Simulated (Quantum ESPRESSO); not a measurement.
# Monolayer T-SnSe2, strain +2 %: surface electronic structure, part 2 of 2

Wanted: the bands by layer, the work function or ionisation potential, and valence spectra of monolayer T-SnSe2, strain +2 %. Spin–orbit coupling is left out of the bands unless a step names it.

Quantum ESPRESSO 7.5; DFT, PBEsol, plane waves, ultrasoft GBRV pseudopotentials, scalar-relativistic.

So far, gap on the k-mesh (eV): step 3 (relaxing the atoms) 0.836; step 4 (self-consistent run) 0.838.

**6. Bands by layer**

The bands are solved at chosen points on the fixed potential, and their plane-wave coefficients give each state's share by layer.

The input, bands.in:

```
&control
  calculation = 'bands'
  prefix = 'pes'
  outdir = './tmp'
  pseudo_dir = './pp'
  verbosity = 'high'
/
&system
  ibrav = 0
  nat = 3
  ntyp = 2
  ecutwfc = 40.0
  ecutrho = 200.0
  occupations = 'smearing'
  nbnd = 21
  smearing = 'fd'
  degauss = 0.00147
/
&electrons
  conv_thr = 1.8e-08
  mixing_beta = 0.3
  electron_maxstep = 120
  mixing_mode = 'local-TF'
  diago_full_acc = .true.
/
ATOMIC_SPECIES
Se 78.9710 se_pbesol_v1.uspp.F.UPF
Sn 118.7100 sn_pbesol_v1.4.uspp.F.UPF
CELL_PARAMETERS angstrom
 3.887219880 0.000000000 0.000000000
 -1.943609940 3.366429600 0.000000000
 0.000000000 0.000000000 18.055728200
ATOMIC_POSITIONS crystal
Se 0.333333330 0.666666670 0.586000800
Sn 0.000000000 0.000000000 0.500000000
Se 0.666666670 0.333333330 0.413999200
K_POINTS crystal
48
 0.33333333 0.33333333 0.00000000 1
 0.31666667 0.31666667 0.00000000 1
 0.30000000 0.30000000 0.00000000 1
 0.28333333 0.28333333 0.00000000 1
 0.26666667 0.26666667 0.00000000 1
 0.25000000 0.25000000 0.00000000 1
 ! [... 40 more points ...]
 0.36666667 0.26666667 0.00000000 1
 0.35000000 0.30000000 0.00000000 1
```

The run is started by

```
$ OMP_NUM_THREADS=1 mpirun -n 4 pw.x -nk 4 -in bands.in > bands.out
```

The job ended after 40 s (4 MPI ranks of Arm Neoverse V2, shared host; 2.6 min of CPU time).

A(k,E), total over k along the path and E. Zero: valence-band maximum.

Ten even steps from '0' (0.03 eV⁻¹) to '9' (3.88 eV⁻¹), each cell a mean:
```
543234433212221146543333345655
001233443334444531000000022000
000000124433333212233333310000
000000000231002321000000000000
000000000013331000000000000000
000111222210000120000000000000
222221110122123212210000002322
000000000001210000023211121000
000000000000000000000122100000
000111111245654333332222110000
553323467769998533444555565555
122333433374236662100000001111
000023113510001325543211110000
001311144000000031134555543100
332233420000000002200000023333
765433100000000000131000001357
111100000000000000002332233211
000000000000000000000000000000
000000001222222210000000000000
000001222100000112210000000000
000122000000000000022200000000
332100000000000000000122222333
```
Columns: k along the path (Å⁻¹) from 0 to 2.55; rows upwards: E (eV) from -7.28 to 5.63.

A(k,E), top over k along the path and E. Zero: valence-band maximum.

Ten even steps from '0' (0.01 eV⁻¹) to '9' (1.17 eV⁻¹), each cell a mean:
```
442124432111111124433333334544
001222332222222330000000021000
000000023322222111222222210000
000000000120001221000000000000
000000000002221000000000000000
000111222100000110000000000000
333221110122112112210000002333
000000000001110000022211121000
000000000000000000000122100000
001111111346664433333222110000
654333567779998533445555666566
123334443364235662100000011211
000123102410001225542111110000
001310133000000021124444443100
332223420000000002100000022333
654332000000000000121000001356
011100000000000000001222222210
000000000000000000000000000000
000000001122222110000000000000
000000121100000012100000000000
000011000000000000011100000000
111000000000000000000011111111
```
Columns: k along the path (Å⁻¹) from 0 to 2.55; rows upwards: E (eV) from -7.28 to 5.63.

A(k,E), middle over k along the path and E. Zero: valence-band maximum.

Ten even steps from '_' (0.01 eV⁻¹) to '@' (0.64 eV⁻¹), each cell a mean:
```
@@%%++--==++++====--..______....**@@%%**++========**%%@@@@@@
__..--++++++****==++##########%%++..______________::::....__
__________....--++****######**--..::::::::::......__________
__________________::::..__..::--::..________________________
______________________::::::..______________________________
______......::::::::__________..::__________________________
::::::::::......__..::::..::::....----..____________::::::::
______________________..::..__________::--::....::--..______
__________________________________________..::::::__________
__________________....::::::....____________________________
--::::........::::----++++++==::::::::::::::::::::::::::----
__................::++::..::======::________________________
________....____::==..______..::..--====::::......__________
____........::++==______________--....::==++++****==--..____
..::::--==++++::__________________::::____________::==--::..
%%##**==--::..______________________::--..__________..==**%%
........________________________________::--::::::::--::....
____________________________________________________________
______________..::==============::..________________________
__________..==++--::..........::--====::____________________
____..--++==..______________________..--++--..........______
****++--..________________________________::==++++++++++****
```
Columns: k along the path (Å⁻¹) from 0 to 2.55; rows upwards: E (eV) from -7.28 to 5.63.

Peaks of A(k,E) at the labelled points: for each region the eleven nearest the zero at most, each over 6 % of that point's highest, and the highest may be left out; weight and spread sum the levels within three half widths or 0.3 eV, so near peaks share levels. Peaks of the spectral function, the first 40 of 57 rows:

```
point  weight on  E (eV)  A (1/eV)  weight near the peak  rms spread of levels (eV)
    K      total    -7.1      2.13                     1                          0
    K      total   -3.54     4.496                     3                      0.197
    K      total   -3.12     2.632                     3                      0.197
    K      total   -0.66     4.261                     2                          0
    K      total    1.98     2.148                     1                          0
    K      total     5.5     4.251                     2                          0
    K        top    -7.1     0.255                 0.119                          0
    K        top   -3.54     1.122                 0.806                      0.204
    K        top   -3.12     0.793                 0.806                      0.204
    K        top   -0.66     1.407                 0.661                          0
    K        top    1.98     0.742                 0.346                          0
    K        top     5.5     1.073                 0.504                          0
    K     middle    -7.1     0.717                 0.338                          0
    K     middle   -3.54     0.947                 0.475                      0.107
    K     middle   -0.66     0.401                 0.187                          0
    K     middle    1.98     0.344                  0.16                          0
    K     middle     5.5       1.2                 0.565                          0
    Γ      total   -5.38     2.131                     1                          0
    Γ      total   -0.78     3.209                     3                      0.146
    Γ      total   -0.52     5.191                     5                      0.272
    Γ      total   -0.12     4.895                     4                      0.201
    Γ      total    1.46     2.223                     1                          0
    Γ      total    2.88     2.207                     1                          0
    Γ      total    4.52     4.329                     2                          0
    Γ        top   -5.38     0.558                 0.262                          0
    Γ        top    -0.8     0.968                 0.887                      0.147
    Γ        top   -0.52     1.537                 1.552                      0.274
    Γ        top   -0.12     1.599                 1.247                        0.2
    Γ        top    1.46     0.485                 0.215                          0
    Γ        top    2.88     0.479                 0.216                          0
    Γ        top    4.52     0.737                 0.337                          0
    Γ     middle   -5.38     0.613                 0.289                          0
    Γ     middle   -0.52     0.536                 0.431                      0.252
    Γ     middle   -0.12     0.335                 0.343                      0.193
    Γ     middle    1.48     0.342                 0.156                          0
    Γ     middle    2.88     0.269                 0.119                          0
    Γ     middle    4.52     1.446                  0.68                          0
    M      total   -6.94     2.137                     1                          0
    M      total   -4.22     2.153                     1                          0
    M      total   -2.18     3.339                     2                      0.081
```

States with weight above 0.08 nearest the zero at K of the zone, within the window kept, -7.1 to 5.6 eV (levels that the program groups as degenerate share a row):

```
E (eV)  weight, total  weight, top  weight, middle
 -7.09           1.00         0.12            0.34
 -3.54           2.00         0.49            0.44
 -3.12           1.00         0.31            0.03
 -0.65           2.00         0.66            0.19
  1.98           1.00         0.35            0.16
  5.50           2.00         0.50            0.56
```

States with weight above 0.08 nearest the zero at Γ of the zone, within the window kept, -7.1 to 5.6 eV (levels that the program groups as degenerate share a row):

```
E (eV)  weight, total  weight, top  weight, middle
 -5.39           1.00         0.26            0.29
 -0.82           1.00         0.30            0.09
 -0.52           2.00         0.58            0.22
 -0.12           2.00         0.67            0.12
  1.47           1.00         0.21            0.16
  2.89           1.00         0.22            0.12
  4.51           2.00         0.34            0.68
```

States with weight above 0.08 nearest the zero at M of the zone, within the window kept, -7.1 to 5.6 eV (levels that the program groups as degenerate share a row):

```
E (eV)  weight, total  weight, top  weight, middle
 -6.94           1.00         0.16            0.30
 -4.23           1.00         0.27            0.15
 -2.25           1.00         0.23            0.19
 -2.09           1.00         0.29            0.18
 -0.52           1.00         0.31            0.12
 -0.27           1.00         0.37            0.02
  0.84           1.00         0.28            0.18
  4.09           1.00         0.25            0.09
```

**7. Outcome**

```
ionisation potential          : 6.20 eV
electron affinity (Kohn–Sham) : 5.36 eV
```

What this shows: The valence top of monolayer T-SnSe2, strain +2 % lies 6.20 eV below the vacuum and the lowest empty level 5.36 eV. The gap on the path is indirect, from a point between Γ and M to M. The scalar-relativistic gap is 0.20 eV wider than in the crystal as given, the usual direction, since the bands that disperse along the stacking narrow in few sheets; relaxation of the sheet may add to it. The strain counts from the parent's lattice, not from this functional's own. Spin–orbit coupling is left out, which matters for the heavy atoms here. The affinity uses the Kohn–Sham gap, which is too small, so the true affinity is lower and the true ionisation potential usually higher.

[Logs are printed without paths, hosts, clocks, repeated set-up lines and the standing remarks that a program may print on its own settings, such as how far it seeks lower states.]

[Hosts, paths, dates, database ids (printed as entryN), source tags and the programs' standing remarks are cut or masked in the printed files.]

[Maps of the electrostatic potential energy from the unnamed code leave out the sawtooth potential of an applied field or a dipole correction, so their vacuum need not be flat; work functions include it.]
